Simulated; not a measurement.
# GaP (F-43m): Ga_i (4-fold void), q = +1

One charge state (+1) of a self-interstitial in GaP (F-43m), run in a cell of 54 host atoms with 1 Ga put in.

Calculated with an electronic-structure code; plane-wave PAW DFT, r2SCAN and HSE06; relaxation and single points of a defect supercell at fixed charge in a uniform background.

### 1. The starting structure

The cell holds 55 atoms: 28 Ga and 27 P. Its edges and angles: a = 11.565 Å, b = 11.565 Å, c = 11.565 Å, α = 60.0°, β = 60.0°, γ = 60.0°. It derives from GaP (space group F-43m). Nearest the centre at fractional (0.750, 0.083, 0.750): Ga55 at 0.00 Å, Ga41 at 2.36 Å, Ga47 at 2.36 Å, Ga5 at 2.36 Å, Ga37 at 2.36 Å, P52 at 2.73 Å, P36 at 2.73 Å, P24 at 2.73 Å. The cell carries charge +1.

As a file:

```xyz
55
Lattice="0.0000 8.1774 8.1774 8.1774 0.0000 8.1774 8.1774 8.1774 0.0000" Properties=species:S:1:pos:R:3 pbc="T T T"
Ga    0.0000    0.0000    0.0000
P     4.0887    4.0887    4.0887
Ga    2.7258    2.7258    0.0000
P     6.8145    6.8145    4.0887
Ga    5.4517    5.4517    0.0000
P     9.5404    9.5404    4.0887
Ga    2.7258    0.0000    2.7258
P     6.8145    4.0887    6.8145
Ga    5.4516    2.7258    2.7258
P     9.5403    6.8145    6.8145
Ga    8.1774    5.4517    2.7258
P    12.2662    9.5404    6.8145
Ga    5.4517    0.0000    5.4517
P     9.5404    4.0887    9.5404
Ga    8.1774    2.7258    5.4517
P    12.2662    6.8145    9.5404
Ga   10.9033    5.4517    5.4517
P    14.9920    9.5404    9.5404
Ga    0.0000    2.7258    2.7258
P     4.0887    6.8145    6.8145
Ga    2.7258    5.4516    2.7258
P     6.8145    9.5403    6.8145
Ga    5.4517    8.1774    2.7258
P     9.5404   12.2662    6.8145
Ga    2.7258    2.7258    5.4516
P     6.8145    6.8145    9.5403
Ga    5.4516    5.4516    5.4516
P     9.5403    9.5403    9.5403
Ga    8.1774    8.1774    5.4516
P    12.2662   12.2662    9.5403
Ga    5.4517    2.7258    8.1774
P     9.5404    6.8145   12.2662
Ga    8.1774    5.4516    8.1774
P    12.2662    9.5403   12.2662
Ga   10.9033    8.1774    8.1774
P    14.9920   12.2662   12.2662
Ga    0.0000    5.4517    5.4517
P     4.0887    9.5404    9.5404
Ga    2.7258    8.1774    5.4517
P     6.8145   12.2662    9.5404
Ga    5.4517   10.9033    5.4517
P     9.5404   14.9920    9.5404
Ga    2.7258    5.4517    8.1774
P     6.8145    9.5404   12.2662
Ga    5.4516    8.1774    8.1774
P     9.5403   12.2662   12.2662
Ga    8.1774   10.9033    8.1774
P    12.2662   14.9920   12.2662
Ga    5.4517    5.4517   10.9033
P     9.5404    9.5404   14.9920
Ga    8.1774    8.1774   10.9033
P    12.2662   12.2662   14.9920
Ga   10.9033   10.9033   10.9033
P    14.9920   14.9920   14.9920
Ga    6.8145   12.2662    6.8145
```

The host's dielectric constants go in as inputs: 10.68 for the electrons alone, 12.72 with the ions, computed on the host (DFPT, PBEsol).

The cell's shortest repeat is 11.6 Å.

### 2. Geometry, r2SCAN

Random displacements of about 0.05 Å break the site symmetry at the start, so that the relaxation can reach a distorted minimum if there is one. Forces are taken on a 2×2×2 shifted mesh. The cell holds 1 electron fewer than the neutral one, with a uniform background that keeps it neutral on the whole.

Input file qp1.relax/input.yaml:

```yaml
crystal:
  lattice:
    - [0.0, 2.7258125, 2.7258125]
    - [2.7258125, 0.0, 2.7258125]
    - [2.7258125, 2.7258125, 0.0]
  atoms:
    - { symbol: Ga, position: [0.0, 0.0, 0.0] }
    - { symbol: P, position: [0.75, 0.75, 0.75] }
  supercell: [3, 3, 3]
  defects: [{ interstitial: { symbol: Ga, position: [0.75, 0.083333, 0.75] } }]
total_charge: 1
basis:
  ecutwfc: 500
  xc_grid: 2
hamiltonian:
  xc: r2scan
  pseudopotentials: { kind: paw, paw: { folder: soft_1 } }
kpoints:
  mp_grid: { grid: [2, 2, 2], shift: [0.5, 0.5, 0.5] }
scf:
  occupations: { method: fixed }
  max_iter: 80
output:
  forces: true
  charged_corrections:
    epsilon: 10.68
    static_epsilon: 12.72
    defect_position: [0.75, 0.083333, 0.75]
relax:
  f_tol: 0.02
  max_steps: 60
  random_displacement: { amplitude: 0.05, seed: 8984 }
checkpoint:
  write: "../qp1.relax.run"
  compress: false
  write_wavefunctions: true
  write_every: 100000
```

On the command line:

```sh
> dft run input.yaml --threads 32 --pin off --max-ram 84787MiB --backend cuda --events-out ev --progress --plain --runs-dir out --max-vram 78GiB
```

Numbers of over 12 decimals in the logs are rounded to 6 here.

Output:

```text
[... repeated set-up lines and file paths are left out, and long positions are rounded to six places ...]
Engine: dft, aarch64-unknown-linux-gnu
Pseudopotentials: kind: paw
Pseudopotential: Ga, paw, valence charge 13, recommended cutoff 500 eV (meta_gga), soft_1/Ga.paw
Pseudopotential: P, paw, valence charge 5, recommended cutoff 500 eV (meta_gga), soft_1/P.paw
Functional definition: r2SCAN
  parameter k0 = 0.174
  parameter k1 = 0.065
  parameter a1 = 4.9479
  exchange = r2scan_x(k0 = k0, k1 = k1, a1 = a1)
  correlation = r2scan_c
[...]
Crystal: 55 atoms, lattice volume = 1093.658 Å³
Basis set: ecut = 500 eV, 27725 PW (Γ), exchange–correlation on 180×180×180 points (8 copies of the dense FFT grid, shifted against one another)
Bands: 304, of which v1, the nominal top of the filled ones, is band 249 counted from 1 (248 counted from 0)
Symmetry: 1 space group operations
k-points: 4 of 8 (time reversal used)
Non-local potential: Ga, projectors of the file, l = 0: 2, l = 1: 2, l = 2: 3, l = 3: 1
Non-local potential: P, projectors of the file, l = 0: 2, l = 1: 2, l = 2: 1
PAW form: soft (Blöchl's): semilocal exchange-correlation on the pseudo side does not see the compensation charge
PAW frozen core: Ga, regenerated for the run's functional (the file was generated under x = pbe(κ = 0.804, μ = 0.219515), c = pbe(β = 0.066725))
PAW frozen core: P, regenerated for the run's functional (the file was generated under x = pbe(κ = 0.804, μ = 0.219515), c = pbe(β = 0.066725))
PAW one-centre angular grid: Ga, 590 points (default); XC on 160 Gauss nodes
PAW one-centre angular grid: P, 302 points (default); XC on 160 Gauss nodes
Initial density: superposition of atomic densities (chi_scale 0.1, normalization cell, long waves kept (reshape's long-wave potential 0.06 eV rms))
Initial wavefunctions: pseudopotential atomic-orbital guess
[...]
Functional: x = r2scan, c = r2scan; τ floored in thin density (d = 2e-4 eV/Å³)
SCF iter   1: F=—  HF=-126657.322970 eV  |Δ(HF+E_count)|=         —  Δρ=5.28e-2  dr2=1.95e1  dr2_τ=4.37e-1  Hψ=3680
preconditioner: auto → Resta (q_TF=auto, 2.393 Å⁻¹)  ε∞=3.9  [insulator: Δε(μ)=1.533 eV  Ē_g=14.842 eV  n_scr=258 (ndim 8)  ℏωp=25.1 eV  f_vac=0.000  ε∞_Penn≈3.9]
SCF iter   2: F=—  HF=-126656.194488 eV  |Δ(HF+E_count)|=    1.13e0  Δρ=2.95e-2  dr2=6.29e0  dr2_τ=3.32e-2  Hψ=2344
[...]
SCF iter   9: F=-126656.337009 eV  HF=-126656.337009 eV  |Δ(HF+E_count)|=   2.66e-7  Δρ=8.01e-6  dr2=7.28e-7  dr2_τ=1.37e-8  Hψ=4204
SCF 1 converged in 9 iterations: F = -126656.337009 eV  dr2 = 7.28e-7
  greatest PAW one-centre occupation: 0.994 electrons in one spin orbital (limit 2), on the Ga atom at site 54 (counted from 0), in its partial waves of l = 2
relax step   1: F+E_penalty+E_count = -126656.33700921 eV  Δ(F+E_penalty+E_count) = +0.000e0 eV  max|allowed force component| = 2.233e0 eV/Å  Δτ_max = 0.0000 Å  (9 SCF iters, dr2 threshold 1.00e-5 eV, accepted)
[... the SCF cycles and remarks between the steps are left out from here to the last step ...]
relax step   2: F+E_penalty+E_count = -126657.83179184 eV  Δ(F+E_penalty+E_count) = -1.495e0 eV  max|allowed force component| = 8.335e-1 eV/Å  Δτ_max = 0.1234 Å  (6 SCF iters, dr2 threshold 1.00e-4 eV, accepted)
relax step   3: F+E_penalty+E_count = -126658.05263755 eV  Δ(F+E_penalty+E_count) = -2.208e-1 eV  max|allowed force component| = 9.853e-2 eV/Å  Δτ_max = 0.0714 Å  (6 SCF iters, dr2 threshold 4.34e-5 eV, accepted)
relax step   4: F+E_penalty+E_count = -126658.05945490 eV  Δ(F+E_penalty+E_count) = -6.817e-3 eV  max|allowed force component| = 1.844e-2 eV/Å  Δτ_max = 0.0213 Å  (6 SCF iters, dr2 threshold 6.07e-7 eV, accepted)
[...]
iter 1 solved again at ethr=6.25e-11 eV; its pass at ethr=3.10e-3 eV (dr2=3.11e-7 eV) is discarded
[...]
SCF iter   3: F=-126658.059455 eV  HF=-126658.059455 eV  |Δ(HF+E_count)|=   9.61e-8  Δρ=1.49e-6  dr2=2.17e-8  dr2_τ=2.15e-10  Hψ=4220
SCF 5 converged in 3 iterations: F = -126658.059455 eV  dr2 = 2.17e-8
relax step   5: F+E_penalty+E_count = -126658.05945498 eV  Δ(F+E_penalty+E_count) = -8.925e-8 eV  max|allowed force component| = 1.848e-2 eV/Å  Δτ_max = 0.0000 Å  (3 SCF iters, accepted)
[...]
NSCF: frozen V_eff on 4 k-points
the band table was solved once a step of the walk had ended and its energy, with any forces and stress, was formed, with the checks that follow a solve (5879 applications of the Hamiltonian). They found nothing against the state; [...]
[...]
iter 1 solved again at ethr=4.48e-12 eV; its pass at ethr=3.10e-3 eV (dr2=2.23e-8 eV) is discarded
SCF iter   1: F=—  HF=-126658.059455 eV  |Δ(HF+E_count)|=         —  Δρ=1.49e-6  dr2=2.17e-8  dr2_τ=2.15e-10  Hψ=4376
[...]
SCF iter   2: F=-126658.059455 eV  HF=-126658.059455 eV  |Δ(HF+E_count)|=   2.92e-9  Δρ=7.48e-7  dr2=6.74e-9  dr2_τ=8.14e-11  Hψ=3680
SCF 6 converged in 2 iterations: F = -126658.059455 eV  dr2 = 6.74e-9
[...]
NSCF: frozen V_eff on 4 k-points
the band table was solved once a step of the walk had ended and its energy, with any forces and stress, was formed, with the checks that follow a solve (4377 applications of the Hamiltonian). They found nothing against the state; [...]
SCF converged after 2 iterations
Free energy (F): -126658.059455 eV
Harris-Foulkes:  -126658.059455 eV  (|F-HF|=3.11e-9)
Internal energy: -126658.059455 eV  (E = F + TS)
E sigma→0 (E₀):  -126658.059455 eV
Fermi energy:    7.519553 eV
--- Per-component energies (eV) ---
  E_band       = -1804.138134
  E_kinetic    = 4970.533647
  E_local      = -46947.186503  (includes V_loc(G=0)·N_el)
  E_nonlocal   = -1694.676995
  E_hartree    = 28552.038874
  E_xc         = -3448.401405
  E_vxc        = -3377.301503  (∫ρ·V_xc dr)
  E_paw        = -71465.229122  (= ΣΔE_a)
  E_vpaw       = -12021.799909  (= ΣTr[D̂ρ^β])
  E_aug_tail   = 0.000879  (compensation charges beyond the density's cutoff)
  E_vtau       = 162.213656  (kinetic-family band-sum trace: ∫τ·v_τ [+ j·A + Jᵃ·Aᵃ] dr)
  E_ewald      = -36604.400260
  E_core_change = -20.738570  (= ΣΔE_core)
  E_smearing   = -0.000000  (= −TS)
  E_closure    = 0.000000  (closes the sum)
  E_deformation_potential = 13.737011  (in the stress; not in F)
  Σ components = -126658.059455   (vs F -126658.059455, Δ=0.00e0)
--- Forces (eV/Å), atoms counted from 1 ---
  atom   1  Ga     0.00401952     0.00088192     0.00373167
  atom   2  P      0.00089320     0.00196329     0.00080747
  [... 2 atoms left out ...]
  atom   5  Ga    -0.00036237     0.00077434     0.00618344
  [... 1 atom left out ...]
  [... 49 more lines of this table ...]
  max |Σ_I F_I| component: 3.56e-4 eV/Å
--- Charged-cell corrections in eV (Makov–Payne, q = +1.000 e, ε = 12.720) ---
  F (periodic)     = -126658.059455  (uncorrected; the corrections below are reported, never added to it)
  E_corr1          = +0.158677  (monopole, q²α_M/2εL)
  F Makov-Payne    = -126657.900778  (F + E_corr1; no measured alignment; for a localised charge, not one spread in a band: unchecked)
  no potential alignment in this run, which stands beside a crystal: run the host's input off dft write-host-input, and read the two finished runs by dft place-levels (neither reads a slab, a wire or a sheet, whose cell leaves a vacuum)
--- Band table (eV) ---
  k-point 0: bands = ["-8.2394", "-8.2365", "-8.2354", "-8.1909", "-8.1869", "-8.1869", "-8.1020", "-8.1017", "-8.1005", "-8.0358", [... rest cut ...]
  k-point 1: bands = ["-8.2395", "-8.2367", "-8.2354", "-8.1919", "-8.1868", "-8.1865", "-8.1015", "-8.1009", "-8.0997", "-8.0361", [... rest cut ...]
--- Relaxed structure (5 steps of the walk, 5 accepted, 0 SCFs on fresh bases) ---
  F+E_penalty+E_count = -126658.05945498 eV   max|allowed force component| = 1.848e-2 eV/Å
  atoms:
    - { symbol: Ga, position: [0.000465, 0.000943, 0.000998] }
    - { symbol: P, position: [0.249601, 0.250659, 0.250136] }
    [... 2 atoms left out ...]
    - { symbol: Ga, position: [0.018193, -0.006022, 0.660705] }
    [... 1 atom left out ...]
  [... 49 more lines of this table ...]
```

Elapsed: 9.8 s, on 1 × NVIDIA GB200 with 32 threads of Arm Neoverse V2, shared host; peak memory 3 GiB.

Step by step:

```csv
step,energy less that of the first step (eV),largest force component (eV/Å)
1,0.0000,2.2330
2,-1.4948,0.8335
3,-1.7156,0.0985
4,-1.7224,0.0184
5,-1.7224,0.0185
```

The atoms that moved most (Å, from the sites as typed, ahead of the random displacement, the mean shift of all atoms taken out):

```csv
atom,dx,dy,dz,length
Ga47,0.103,-0.102,0.103,0.178
Ga41,-0.102,-0.101,-0.102,0.177
Ga37,0.101,0.102,-0.102,0.176
Ga5,-0.102,0.102,0.100,0.175
P34,-0.060,-0.060,-0.060,0.104
P28,0.060,-0.060,0.060,0.104
P32,0.059,0.059,-0.059,0.103
P16,-0.059,0.059,0.059,0.102
```

The largest force component ends at 0.0185 eV/Å, within the tolerance of 0.02 eV/Å. The energy fell by 1.72 eV, counted from the randomly displaced start.

Neighbours of Ga55 at the end:

```csv
atom,distance (Å)
Ga47,2.536
Ga37,2.537
Ga5,2.537
Ga41,2.538
P24,2.762
P22,2.763
P40,2.763
P36,2.765
P54,2.765
P52,2.766
```

(Part 1 of 2 ends here.)

[Logs are printed without paths, hosts, clocks, repeated set-up lines and the standing remarks that a program may print on its own settings, such as how far it seeks lower states.]

[Hosts, paths, dates, database ids (printed as entryN), source tags and the programs' standing remarks are cut or masked in the printed files.]

[A defect's name tells the site on which it was built; relaxed atoms can leave that site.]

[For some hosts the program warned that the k-mesh of the response run may be too coarse for force constants and the static dielectric constant; such warnings are not shown here.]
